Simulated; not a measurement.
# Settings and their price: liquid aqueous FeCl2 at 298 K (168 atoms)

Density of this cell: 1.10 g/cm³. The cell holds 168 atoms: 55 O, 110 H, 1 Fe and 2 Cl. Its edges and angles: a = 11.886 Å, b = 11.886 Å, c = 11.886 Å, α = 90.0°, β = 90.0°, γ = 90.0°. 55 H2O, 1 Fe2+, 2 Cl- placed at random, at 1.1 g/cm³; overlaps pushed apart, then 10 ps at 398 K with divalent ions of Li, Roberts, Chakravorty and Merz (J. Chem. Theory Comput. 9, 2733 (2013)); Joung-Cheatham ions (J. Phys. Chem. B 112, 9020 (2008)); SPC/E water (Berendsen, Grigera and Straatsma, J. Phys. Chem. 91, 6269 (1987)). Snapshot after 20 ps at 298 K and fixed volume.

Geometry: as built.

Reference run: Kohn-Sham DFT, PBE, PAW (set soft_2), plane waves, cutoff 420 eV, Γ point, fermi-dirac smearing of 0.025 eV, spin polarised, started with a moment on one atom, ending at 4.0 μB in the cell.

```
r.m.s. force component                           : 0.5348 eV/Å
pressure                                         : -1.346 GPa
gap (highest filled to lowest empty level) : 0.253 eV
SCF cycles                                       : 27
time                                             : 3.8 s on 1 × NVIDIA H100 80GB HBM3 with 11 threads of AMD EPYC 7R13 (Zen 3), shared host
```

In doubt: where a d or f shell is part filled, a hybrid can land on a higher state (in some of the runs), so the values of those runs are not to be relied on; on Fe and Co compounds r2SCAN can change the orbital order between nearby geometries, unless the shell is half filled (in some of the runs), which bears on forces and vibrations.

**Question.** The same geometry is run again with each of these changes. How far do the results move, and how long does each run take?
- functional HSE06
- functional r2SCAN (500 eV)
- functional LDA
- functional PBE0
- functional PBEsol
- functional B3LYP

Each row is set against the plane-wave reference (Kohn-Sham DFT, PBE, PAW (set soft_2), plane waves; r.m.s. force component 0.535 eV/Å). Times are for 1 × NVIDIA H100 80GB HBM3 with 11 threads of AMD EPYC 7R13 (Zen 3), shared host. The reference's time includes grids, which some other runs skip.

| run | Δ force, r.m.s. (meV/Å) | share of r.m.s. force (%) | Δ pressure (GPa) | Δ gap (eV) | cycles | time | host memory (GiB) | planned on the GPU (GiB) | moment (μB) |
| --- | --- | --- | --- | --- | --- | --- | --- | --- | --- |
| reference | - | - | - | - | 27 | 3.8 s | 1.4 | 7.6 | 4.0 |
| functional HSE06 | 355 | 66.4 | -2.26 | 2.00 | 78 | 51 s | 5.2 | 7.8 | 4.0 |
| functional r2SCAN (500 eV) | 263 | 49.3 | -2.29 | 0.246 | 28 | 8.4 s | 1.9 | 7.9 | 4.0 |
| functional LDA | 207 | 38.7 | -1.92 | - | 37 | 3.6 s | 1.3 | 7.6 | 4.1 |
| functional PBE0 | 356 | 66.6 | -2.28 | 2.78 | 107 | 58 s | 5.2 | 7.8 | 4.0 |
| functional PBEsol | 117 | 22.0 | -0.718 | -0.0616 | 26 | 3.5 s | 1.4 | 7.6 | 4.0 |
| functional B3LYP | 328 | 61.4 | -1.44 | 2.23 | 73 | 51 s | 5.2 | 7.8 | 4.0 |

Among the changes of functional, dispersion, potentials or spin set against this reference that can be judged, functional LDA moves the forces most, by 207 meV/Å r.m.s. (39 %). Left aside, for changing more than the model or being in doubt: functional HSE06 (355 meV/Å), functional r2SCAN (500 eV) (263 meV/Å), functional PBE0 (356 meV/Å) and functional B3LYP (328 meV/Å). The gap changes by +2.00 eV with HSE06. In the spin-polarised runs the search for a state of lower energy was switched off. The run was spin polarised, started with a moment on one atom, ending at 4.0 μB in the cell; that starting order needn't be the real material's, and it bears on forces, charges and levels. Without a Hubbard term or exact exchange, open shells on Fe are likely too delocalised.

[Logs are printed without paths, hosts, clocks, repeated set-up lines and the standing remarks that a program may print on its own settings, such as how far it seeks lower states.]

[Hosts, paths, dates, database ids (printed as entryN), source tags and the programs' standing remarks are cut or masked in the printed files.]
